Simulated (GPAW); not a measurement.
# Near-edge structure at the Ti K edge of NaTiS2 (R3m)

What does one-electron theory with a core hole give for the Ti K edge of NaTiS2 (R3m)?

Method: X-ray absorption from dipole matrix elements to empty bands, plane-wave PAW LDA, in GPAW 26.7.0.

Report form: the programs' logs are mostly left out.

## 1. Set-up

Symmetry: R3m, No. 160, trigonal system. The conventional cell has a = 3.513 Å, b = 3.513 Å, c = 20.371 Å, α = 90.00°, β = 90.00°, γ = 120.00°. Ti has 6 S at 2.48 Å nearest. Nearest to S lie 3 Ti at 2.48 Å and 3 Na at 2.85 Å. Nearest to S lie 3 Ti at 2.48 Å and 3 Na at 2.80 Å. Nearest to Na lie 6 S at 2.80 to 2.85 Å. Farther neighbours and most contacts between anions are not listed.

## 2. The field without a hole

A plain self-consistent run shows whether there is a gap, which decides the set-up of the core-hole run.

scf.py reads:

```python
import numpy as np
from ase import Atoms
from ase.parallel import parprint, paropen
from gpaw import GPAW, PW, FermiDirac, Mixer, MixerDif, setup_paths
from gpaw.test import gen
setup_paths.insert(0, '.')
gen('Ti', name='nch1s', xcname='LDA', corehole=(1, 0, 0), write_xml=True)
from gpaw.mpi import world
world.barrier()

atoms = Atoms('TiS2Na',
    cell=[[1.75644783, 1.01408563, 6.79023947],
     [-1.75644783, 1.01408563, 6.79023947],
     [0, -2.02817126, 6.79023947]],
    scaled_positions=[[0.00224612, 0.00224612, 0.00224612],
     [0.59854647, 0.59854647, 0.59854647],
     [0.40562902, 0.40562902, 0.40562902],
     [0.8335764, 0.8335764, 0.8335764]],
    pbc=True)
atoms.calc = calc = GPAW(legacy_gpaw=True, mode=PW(500, force_complex_dtype=True), xc='LDA', setups={0: 'nch1s'},
    kpts={'size': (8, 8, 8), 'gamma': True}, occupations=FermiDirac(0.05),
    charge=0, mixer=Mixer(0.1, 5, 50), maxiter=150,
    convergence={'density': 0.0001, 'eigenstates': 1e-6}, txt='scf.txt')
energy = atoms.get_potential_energy() + calc.get_reference_energy()
ef = calc.get_fermi_level()
out = dict(energy=energy, fermi=ef, forces=atoms.get_forces().tolist())
parprint(f'all-electron energy {energy:.4f} eV, Fermi level {ef:.4f} eV')
ev = np.array([[calc.get_eigenvalues(k, s) for k in range(len(calc.get_ibz_k_points()))] for s in range(calc.get_number_of_spins())])
out['homo'], out['lumo'], out['counts'] = ev[ev < ef].max(), ev[ev > ef].min(), sorted(set((ev < ef).sum((0, 2)).tolist()))
out['filled'] = (ev[:, 0] < ef).sum(1).tolist()
import json
with paropen('out.json', 'w') as f:
    json.dump(out, f)
```

On the command line:

```console
> OMP_NUM_THREADS=1 mpirun -n 4 gpaw python scf.py
```

It took 64 s on 4 MPI ranks of Intel Xeon Platinum 8488C (Sapphire Rapids), shared host; peak memory 0.3 GiB; 4.2 min of CPU time.

The mesh shows no gap, so the system is treated as a metal and the core electron is put at the Fermi level (neutral cell).

## 3. Spectrum without a core hole, Ti atom 1

This cheap baseline ignores the attraction of the hole: it shows the absorber's empty states as they are in the ground state. The data set with a hole of occupation 0 only carries the core orbital.

The absorber has 6 S at 2.48 Å (octahedral, site symmetry 3m).

xas.py reads:

```python
import numpy as np
from ase import Atoms
from ase.parallel import parprint, paropen
from gpaw import GPAW, PW, FermiDirac, Mixer, MixerDif, setup_paths
from gpaw.test import gen
setup_paths.insert(0, '.')
gen('Ti', name='nch1s', xcname='LDA', corehole=(1, 0, 0), write_xml=True)
from gpaw.mpi import world
world.barrier()

atoms = Atoms('TiS2Na',
    cell=[[1.75644783, 1.01408563, 6.79023947],
     [-1.75644783, 1.01408563, 6.79023947],
     [0, -2.02817126, 6.79023947]],
    scaled_positions=[[0.00224612, 0.00224612, 0.00224612],
     [0.59854647, 0.59854647, 0.59854647],
     [0.40562902, 0.40562902, 0.40562902],
     [0.8335764, 0.8335764, 0.8335764]],
    pbc=True)
atoms.calc = calc = GPAW(legacy_gpaw=True, mode=PW(500, force_complex_dtype=True), xc='LDA', setups={0: 'nch1s'},
    kpts={'size': (11, 11, 11), 'gamma': True}, occupations=FermiDirac(0.1),
    charge=0, mixer=Mixer(0.1, 5, 50), maxiter=150,
    convergence={'density': 0.0001, 'eigenstates': 1e-6}, txt='scf.txt')
energy = atoms.get_potential_energy() + calc.get_reference_energy()
ef = calc.get_fermi_level()
out = dict(energy=energy, fermi=ef, forces=atoms.get_forces().tolist())
parprint(f'all-electron energy {energy:.4f} eV, Fermi level {ef:.4f} eV')
ev = np.array([[calc.get_eigenvalues(k, s) for k in range(len(calc.get_ibz_k_points()))] for s in range(calc.get_number_of_spins())])
out['homo'], out['lumo'], out['counts'] = ev[ev < ef].max(), ev[ev > ef].min(), sorted(set((ev < ef).sum((0, 2)).tolist()))
out['filled'] = (ev[:, 0] < ef).sum(1).tolist()

from ase.units import Ha
from gpaw.xas import dipole_matrix_elements
nb = int(calc.get_number_of_electrons() / 2) + 51
top, nb = nb, nb + 8 + nb // 12
nscf = calc.fixed_density(kpts={'size': (7, 7, 7), 'gamma': True}, nbands=nb,
    convergence={'bands': top, 'eigenstates': 5e-3}, maxiter=60, txt='nscf.txt')
cell = atoms.cell.array
ops = [cell.T @ U.T @ np.linalg.inv(cell.T) for U in nscf.wfs.kd.symmetry.op_scc]
E = np.arange(-25, 34, 0.1)
fwhm = np.interp(E, [4, 25], [0.94, 3.5])
Y, X, zero, highest = 0, 0, 1e9, 1e9
for spin in range(nscf.get_number_of_spins()):
    wfs = nscf.wfs
    mine = wfs.bd.get_slice()  # this rank's bands
    A = dipole_matrix_elements(wfs.setups[0])
    eps = np.zeros((wfs.kd.nibzkpts, nb))
    d = np.zeros((3, A.shape[1], wfs.kd.nibzkpts, nb), complex)
    for kpt in wfs.kpt_u:
        if kpt.s == spin and 0 in kpt.P_ani:
            eps[kpt.k, mine] = kpt.eps_n * Ha
            d[:, :, kpt.k, mine] = (kpt.weight * wfs.nspins / 2) ** 0.5 * np.inner(A, kpt.P_ani[0])
    world.sum(eps)
    world.sum(d)
    T = np.einsum('amkn,bmkn->abkn', d, d.conj()).real
    T = sum(np.einsum('ai,ijkn,bj->abkn', R, T, R) for R in ops) / len(ops)
    empty = eps > ef
    zero, highest = min(zero, eps[empty].min()), min(highest, eps[:, top - 1].min())
    lines = [(eps, T, empty)] if spin == 0 else lines + [(eps, T, empty)]
for eps, T, empty in lines:
    f = np.einsum('aakn->akn', T).reshape(3, -1)
    x = eps.ravel() - zero
    w = np.interp(x, E, fwhm) / 2.35482
    g = np.exp(-0.5 * ((E[:, None] - x) / w) ** 2) / (w * (2 * np.pi) ** 0.5)
    Y = Y + (f * empty.ravel()) @ g.T
    X = X + (f * ~empty.ravel()) @ g.T
out.update(E=E.round(2).tolist(), xas=Y.tolist(), xes=X.tolist(), zero=zero, valid=highest - zero, nk=len(eps), nb=nb)
for i in range(0, len(E), 10):
    parprint(f'{E[i]:7.2f}', *(f'{v:10.3e}' for v in Y[:, i]))
import json
with paropen('out.json', 'w') as f:
    json.dump(out, f)
```

On the command line:

```console
> OMP_NUM_THREADS=1 mpirun -n 4 gpaw python xas.py
```

Elapsed: 3.3 min, on 4 MPI ranks; peak memory 0.55 GiB; 13 min of CPU time.

The Ti K spectrum, Ti atom 1, no core hole (energy from the lowest empty level; intensity scaled to a mean of 1 over the first 20 eV; polarised curves are means over the symmetry-equivalent atoms):

```tsv
E (eV)	isotropic	ε ⊥ c	ε ∥ c
-2.0	0.00	0.00	0.00
-1.5	0.00	0.00	0.00
-1.0	0.00	0.00	0.00
-0.5	0.01	0.02	0.00
0.0	0.05	0.07	0.01
0.5	0.09	0.13	0.02
1.0	0.09	0.13	0.02
1.5	0.09	0.10	0.07
2.0	0.12	0.11	0.13
2.5	0.12	0.13	0.10
3.0	0.11	0.14	0.05
3.5	0.26	0.34	0.09
4.0	0.45	0.57	0.22
4.5	0.45	0.48	0.38
5.0	0.55	0.48	0.69
5.5	0.89	0.75	1.16
6.0	1.08	0.95	1.35
6.5	1.20	1.11	1.37
7.0	1.46	1.47	1.44
7.5	1.75	1.94	1.37
8.0	1.93	2.24	1.30
8.5	1.93	2.24	1.31
9.0	1.75	1.92	1.43
9.5	1.51	1.47	1.60
10.0	1.31	1.13	1.68
10.5	1.13	0.93	1.54
11.0	0.97	0.81	1.28
11.5	0.87	0.75	1.10
12.0	0.87	0.79	1.03
12.5	0.95	0.90	1.04
13.0	1.05	1.04	1.07
13.5	1.10	1.12	1.07
14.0	1.10	1.14	1.03
14.5	1.10	1.14	1.01
15.0	1.11	1.16	1.02
15.5	1.15	1.18	1.08
16.0	1.19	1.20	1.17
16.5	1.24	1.22	1.28
17.0	1.30	1.26	1.37
17.5	1.36	1.33	1.42
18.0	1.41	1.40	1.44
18.5	1.42	1.43	1.42
19.0	1.41	1.41	1.40
19.5	1.37	1.36	1.39
20.0	1.32	1.30	1.37
20.5	1.27	1.24	1.33
21.0	1.23	1.20	1.28
21.5	1.19	1.18	1.21
22.0	1.16	1.16	1.15
22.5	1.12	1.14	1.09
23.0	1.09	1.11	1.05
23.5	1.06	1.08	1.01
24.0	1.04	1.06	1.00
24.5	1.04	1.05	1.00
25.0	1.06	1.08	1.04
25.5	1.11	1.13	1.09
26.0	1.18	1.20	1.14
26.5	1.26	1.29	1.19
27.0	1.32	1.36	1.23
27.5	1.36	1.42	1.24
28.0	1.37	1.44	1.24
28.5	1.37	1.43	1.23
29.0	1.33	1.39	1.22
29.5	1.29	1.33	1.20
30.0	1.22	1.25	1.18
30.5	1.16	1.15	1.16
31.0	1.09	1.07	1.15
31.5	1.04	0.99	1.13
32.0	1.00	0.94	1.12
```

Main maxima below 30 eV (height): 8.3 eV (1.95), 18.5 eV (1.42) and 28.1 eV (1.38). A K edge sees empty p states. The first eV above the zero hold little dipole weight, as the lowest empty bands are of d character; the main edge, of 4p character, rises through 0.6 near 5 eV above the zero.

The same matrix elements for filled bands give the Ti K emission of Ti atom 1 (ground-state approximation; energy from the lowest empty level, largest value 1):

```tsv
E (eV)	emission
-24.00	0.00
-23.25	0.00
-22.50	0.00
-21.75	0.00
-21.00	0.00
-20.25	0.00
-19.50	0.00
-18.75	0.00
-18.00	0.00
-17.25	0.00
-16.50	0.00
-15.75	0.00
-15.00	0.00
-14.25	0.04
-13.50	0.38
-12.75	0.70
-12.00	0.09
-11.25	0.00
-10.50	0.00
-9.75	0.00
-9.00	0.00
-8.25	0.00
-7.50	0.00
-6.75	0.00
-6.00	0.10
-5.25	0.82
-4.50	0.79
-3.75	0.73
-3.00	0.97
-2.25	0.59
-1.50	0.13
-0.75	0.02
0.00	0.02
0.75	0.00
1.50	0.00
2.25	0.00
3.00	0.00
```

Emission maxima: -13.0 eV (0.75), -5.0 eV (1.00) and -3.0 eV (0.97).

## 4. Supercell without a hole, the energy reference

The photon energy needs a difference of total energies, so the cell and mesh of the coming hole run are first run without a hole.

scf.py, as its differences from that of step 2:

```diff
@@ -10,13 +10,21 @@
 
-atoms = Atoms('TiS2Na',
-    cell=[[1.75644783, 1.01408563, 6.79023947],
-     [-1.75644783, 1.01408563, 6.79023947],
-     [0, -2.02817126, 6.79023947]],
-    scaled_positions=[[0.00224612, 0.00224612, 0.00224612],
-     [0.59854647, 0.59854647, 0.59854647],
-     [0.40562902, 0.40562902, 0.40562902],
-     [0.8335764, 0.8335764, 0.8335764]],
+atoms = Atoms('Ti3S6Na3',
+    cell=[[0, 6.08451377, 0],
+     [5.26934349, 3.04225688, 0],
+     [-1.75644783, -1.01408563, -6.79023947]],
+    scaled_positions=[[0, 0.99775388, 0.99326164],
+     [0.33333333, 0.33108721, 0.99326164],
+     [0.66666667, 0.66442055, 0.99326164],
+     [0, 0.40145353, 0.20436059],
+     [0.33333333, 0.73478686, 0.20436059],
+     [0.66666667, 0.0681202, 0.20436059],
+     [0, 0.59437098, 0.78311294],
+     [0.33333333, 0.92770431, 0.78311294],
+     [0.66666667, 0.26103765, 0.78311294],
+     [0, 0.1664236, 0.4992708],
+     [0.33333333, 0.49975693, 0.4992708],
+     [0.66666667, 0.83309027, 0.4992708]],
     pbc=True)
 atoms.calc = calc = GPAW(legacy_gpaw=True, mode=PW(500, force_complex_dtype=True), xc='LDA', setups={0: 'nch1s'},
-    kpts={'size': (8, 8, 8), 'gamma': True}, occupations=FermiDirac(0.05),
+    kpts={'size': (4, 4, 3), 'gamma': True}, occupations=FermiDirac(0.1),
     charge=0, mixer=Mixer(0.1, 5, 50), maxiter=150,
```

On the command line:

```console
> OMP_NUM_THREADS=1 mpirun -n 4 gpaw python scf.py
```

Elapsed: 39 s, on 4 MPI ranks; peak memory 0.33 GiB; 2.5 min of CPU time.

Reference energy: -147737.364 eV with the cores included.

## 5. Spectrum with XCH, Ti atom 1

The holes are 6.1 Å apart. In GPAW the data set carries the hole's charge, so charge=0 means a charged cell and charge=-1 a neutral one. The excited electron is kept in the cell, where it fills the lowest empty states and screens the hole. After the field has converged, empty bands are computed with the density fixed and the dipole matrix elements are summed.

xas.py, as its differences from that of step 3:

```diff
@@ -6,3 +6,3 @@
 setup_paths.insert(0, '.')
-gen('Ti', name='nch1s', xcname='LDA', corehole=(1, 0, 0), write_xml=True)
+gen('Ti', name='fch1s', xcname='LDA', corehole=(1, 0, 1), write_xml=True)
 from gpaw.mpi import world
@@ -10,14 +10,22 @@
 
-atoms = Atoms('TiS2Na',
-    cell=[[1.75644783, 1.01408563, 6.79023947],
-     [-1.75644783, 1.01408563, 6.79023947],
-     [0, -2.02817126, 6.79023947]],
-    scaled_positions=[[0.00224612, 0.00224612, 0.00224612],
-     [0.59854647, 0.59854647, 0.59854647],
-     [0.40562902, 0.40562902, 0.40562902],
-     [0.8335764, 0.8335764, 0.8335764]],
+atoms = Atoms('Ti3S6Na3',
+    cell=[[0, 6.08451377, 0],
+     [5.26934349, 3.04225688, 0],
+     [-1.75644783, -1.01408563, -6.79023947]],
+    scaled_positions=[[0, 0.99775388, 0.99326164],
+     [0.33333333, 0.33108721, 0.99326164],
+     [0.66666667, 0.66442055, 0.99326164],
+     [0, 0.40145353, 0.20436059],
+     [0.33333333, 0.73478686, 0.20436059],
+     [0.66666667, 0.0681202, 0.20436059],
+     [0, 0.59437098, 0.78311294],
+     [0.33333333, 0.92770431, 0.78311294],
+     [0.66666667, 0.26103765, 0.78311294],
+     [0, 0.1664236, 0.4992708],
+     [0.33333333, 0.49975693, 0.4992708],
+     [0.66666667, 0.83309027, 0.4992708]],
     pbc=True)
-atoms.calc = calc = GPAW(legacy_gpaw=True, mode=PW(500, force_complex_dtype=True), xc='LDA', setups={0: 'nch1s'},
-    kpts={'size': (11, 11, 11), 'gamma': True}, occupations=FermiDirac(0.1),
-    charge=0, mixer=Mixer(0.1, 5, 50), maxiter=150,
+atoms.calc = calc = GPAW(legacy_gpaw=True, mode=PW(500, force_complex_dtype=True), xc='LDA', setups={0: 'fch1s'},
+    kpts={'size': (4, 4, 3), 'gamma': True}, occupations=FermiDirac(0.1),
+    charge=-1, mixer=Mixer(0.1, 5, 50), maxiter=150,
     convergence={'density': 0.0001, 'eigenstates': 1e-6}, txt='scf.txt')
@@ -33,5 +41,5 @@
 from gpaw.xas import dipole_matrix_elements
-nb = int(calc.get_number_of_electrons() / 2) + 51
+nb = int(calc.get_number_of_electrons() / 2) + 147
 top, nb = nb, nb + 8 + nb // 12
-nscf = calc.fixed_density(kpts={'size': (7, 7, 7), 'gamma': True}, nbands=nb,
+nscf = calc.fixed_density(kpts={'size': (4, 4, 3), 'gamma': True}, nbands=nb,
     convergence={'bands': top, 'eigenstates': 5e-3}, maxiter=60, txt='nscf.txt')
@@ -39,3 +47,3 @@
 ops = [cell.T @ U.T @ np.linalg.inv(cell.T) for U in nscf.wfs.kd.symmetry.op_scc]
-E = np.arange(-25, 34, 0.1)
+E = np.arange(-6, 34, 0.1)
 fwhm = np.interp(E, [4, 25], [0.94, 3.5])
```

On the command line:

```console
> OMP_NUM_THREADS=1 mpirun -n 4 gpaw python xas.py
```

Elapsed: 2.3 min, on 4 MPI ranks; peak memory 0.59 GiB; 9.3 min of CPU time.

The Ti K spectrum, Ti atom 1, excited-electron core hole (neutral cell) (energy from the lowest empty level; intensity scaled to a mean of 1 over the first 20 eV; polarised curves are means over the symmetry-equivalent atoms):

```tsv
E (eV)	isotropic	ε ⊥ c	ε ∥ c
-2.0	0.00	0.00	0.00
-1.0	0.00	0.00	0.00
0.0	0.05	0.06	0.01
1.0	0.09	0.13	0.02
2.0	0.11	0.10	0.12
3.0	0.09	0.12	0.04
4.0	0.42	0.54	0.19
5.0	0.51	0.47	0.60
6.0	1.15	0.96	1.51
7.0	1.45	1.52	1.30
8.0	1.94	2.21	1.41
9.0	1.79	1.92	1.52
10.0	1.25	1.10	1.53
11.0	0.91	0.74	1.24
12.0	0.94	0.83	1.17
13.0	1.04	1.05	1.00
14.0	1.06	1.11	0.97
15.0	1.16	1.19	1.09
16.0	1.25	1.26	1.24
17.0	1.31	1.29	1.35
18.0	1.40	1.38	1.42
19.0	1.41	1.40	1.43
20.0	1.32	1.30	1.37
21.0	1.21	1.20	1.24
22.0	1.13	1.13	1.12
23.0	1.08	1.10	1.04
24.0	1.05	1.07	0.99
25.0	1.07	1.09	1.03
26.0	1.18	1.20	1.14
27.0	1.30	1.34	1.23
28.0	1.32	1.37	1.22
29.0	1.24	1.29	1.15
30.0	1.13	1.14	1.10
31.0	1.02	0.99	1.09
32.0	0.93	0.86	1.07
```

Main maxima below 30 eV (height): 8.2 eV (1.95), 18.6 eV (1.42) and 27.7 eV (1.33). 

The total-energy difference is 4970.52 eV. One term is added: -22.68 eV, since the hole is spin-paired here and a spin-polarised one costs that much less in the free atom (computed apart). The photon energy is then 4947.84 eV. The tabulated edge of the element is 4966 eV. The functional leaves an error in such absolute values: in the free atom LDA prices this hole 13.2 eV below PBE (computed apart), and PBE is itself good to a few eV.

## 6. Spectrum with XCH, Ti atom 1

Another set-up is tried: limit of SCF steps to 8.

xas.py, as its differences from that of step 5:

```diff
@@ -29,3 +29,3 @@
     kpts={'size': (4, 4, 3), 'gamma': True}, occupations=FermiDirac(0.1),
-    charge=-1, mixer=Mixer(0.1, 5, 50), maxiter=150,
+    charge=-1, mixer=Mixer(0.1, 5, 50), maxiter=8,
     convergence={'density': 0.0001, 'eigenstates': 1e-6}, txt='scf.txt')
@@ -43,3 +43,3 @@
 top, nb = nb, nb + 8 + nb // 12
-nscf = calc.fixed_density(kpts={'size': (4, 4, 3), 'gamma': True}, nbands=nb,
+nscf = calc.fixed_density(kpts={'size': (3, 3, 3), 'gamma': True}, nbands=nb,
     convergence={'bands': top, 'eigenstates': 5e-3}, maxiter=60, txt='nscf.txt')
```

Elapsed: 36 s, on 4 MPI ranks; peak memory 0.33 GiB.

The step limit was set too low: the run stopped before it met its threshold, however near it may have come, and gives no result to build on.

## 7. With and without the hole

Both curves are counted from their own zero, so only the shift of weight within the empty states shows.

```tsv
E (eV)	no hole	XCH
-2.0	0.00	0.00
-1.0	0.00	0.00
0.0	0.05	0.05
1.0	0.09	0.09
2.0	0.12	0.11
3.0	0.11	0.09
4.0	0.45	0.42
5.0	0.55	0.51
6.0	1.08	1.15
7.0	1.46	1.45
8.0	1.93	1.94
9.0	1.75	1.79
10.0	1.31	1.25
11.0	0.97	0.91
12.0	0.87	0.94
13.0	1.05	1.04
14.0	1.10	1.06
15.0	1.11	1.16
16.0	1.19	1.25
17.0	1.30	1.31
18.0	1.41	1.40
19.0	1.41	1.41
20.0	1.32	1.32
21.0	1.23	1.21
22.0	1.16	1.13
23.0	1.09	1.08
24.0	1.04	1.05
25.0	1.06	1.07
26.0	1.18	1.18
27.0	1.32	1.30
28.0	1.37	1.32
29.0	1.33	1.24
30.0	1.22	1.13
31.0	1.09	1.02
32.0	1.00	0.93
```

With each curve scaled to its own mean, the area from −2 to 6 eV with the hole is 1.8 against 1.9, and the centre of weight from −1 to 20 eV moves by +0.0 eV (first and strongest maxima below 20 eV: 8.3 eV (1.95) and 18.5 eV (1.42) without the hole, 8.2 eV (1.95) and 18.6 eV (1.42) with it), a small effect on these measures.

## 8. Summary of results

```yaml
absorber_and_edge: Ti K, atom 1 of the ground-state input (counted from 1)
surroundings: 6 S at 2.48 Å (octahedral, site symmetry 3m)
highest_intensity_below_24_ev: 8.2 eV above the zero, height 1.95
photon_energy_of_the_zero_with_the_added_terms: 4947.8 eV (raw 4970.5 eV; LDA puts this hole about 13 eV below PBE, itself good to a few eV)
```

The Ti K edge of atom 1, with 6 S at 2.48 Å (octahedral, site symmetry 3m), has its highest intensity of the first 24 eV at 8.2 eV above the zero, near 4956 eV in photon energy (LDA puts this hole about 13 eV below PBE, itself good to a few eV), 2.0 times the mean level of the first 20 eV (Gaussian full width 0.94 eV up to 4 eV, rising linearly to 3.5 eV at 25 eV). With each curve scaled to its own mean, the area from −2 to 6 eV with the hole is 1.8 against 1.9, and the centre of weight from −1 to 20 eV moves by +0.0 eV (first and strongest maxima below 20 eV: 8.3 eV (1.95) and 18.5 eV (1.42) without the hole, 8.2 eV (1.95) and 18.6 eV (1.42) with it), a small effect on these measures. At the Ti K edge of atom 1 polarisation matters most near 8.1 eV, where the curves differ by 0.8 on this scale. The primitive cell holds an odd number of electrons, so a spin-paired run has to come out metallic; that is right for a metal, but some such compounds are magnetic or distorted insulators. Quadrupole 1s→3d transitions, which feed the pre-edge, are not in the dipole spectrum. The holes are only 6.1 Å apart, so the shape is probably not converged with cell size; no larger cell was run here. The mesh is coarse (0.31 Å⁻¹ between points), so small maxima may be mesh ripples. Lifetime broadening is put in by hand, and intensities beyond about 20 eV depend on it and on the partial waves. The structure is a computed Materials Project entry and may be a hypothetical form.

[Logs are printed without paths, hosts, clocks, repeated set-up lines and the standing remarks that a program may print on its own settings, such as how far it seeks lower states.]

[Hosts, paths, dates, database ids (printed as entryN), source tags and the programs' standing remarks are cut or masked in the printed files.]

[Lists of maxima count a maximum above −3 eV only where it reaches 4 % of the highest in the window and stands out from its surroundings by 2 % of it (1.5 % where it reaches 55 %); shoulders and weaker maxima are passed over, and of the rest the first, up to two pre-edge ones and the few strongest are named.]
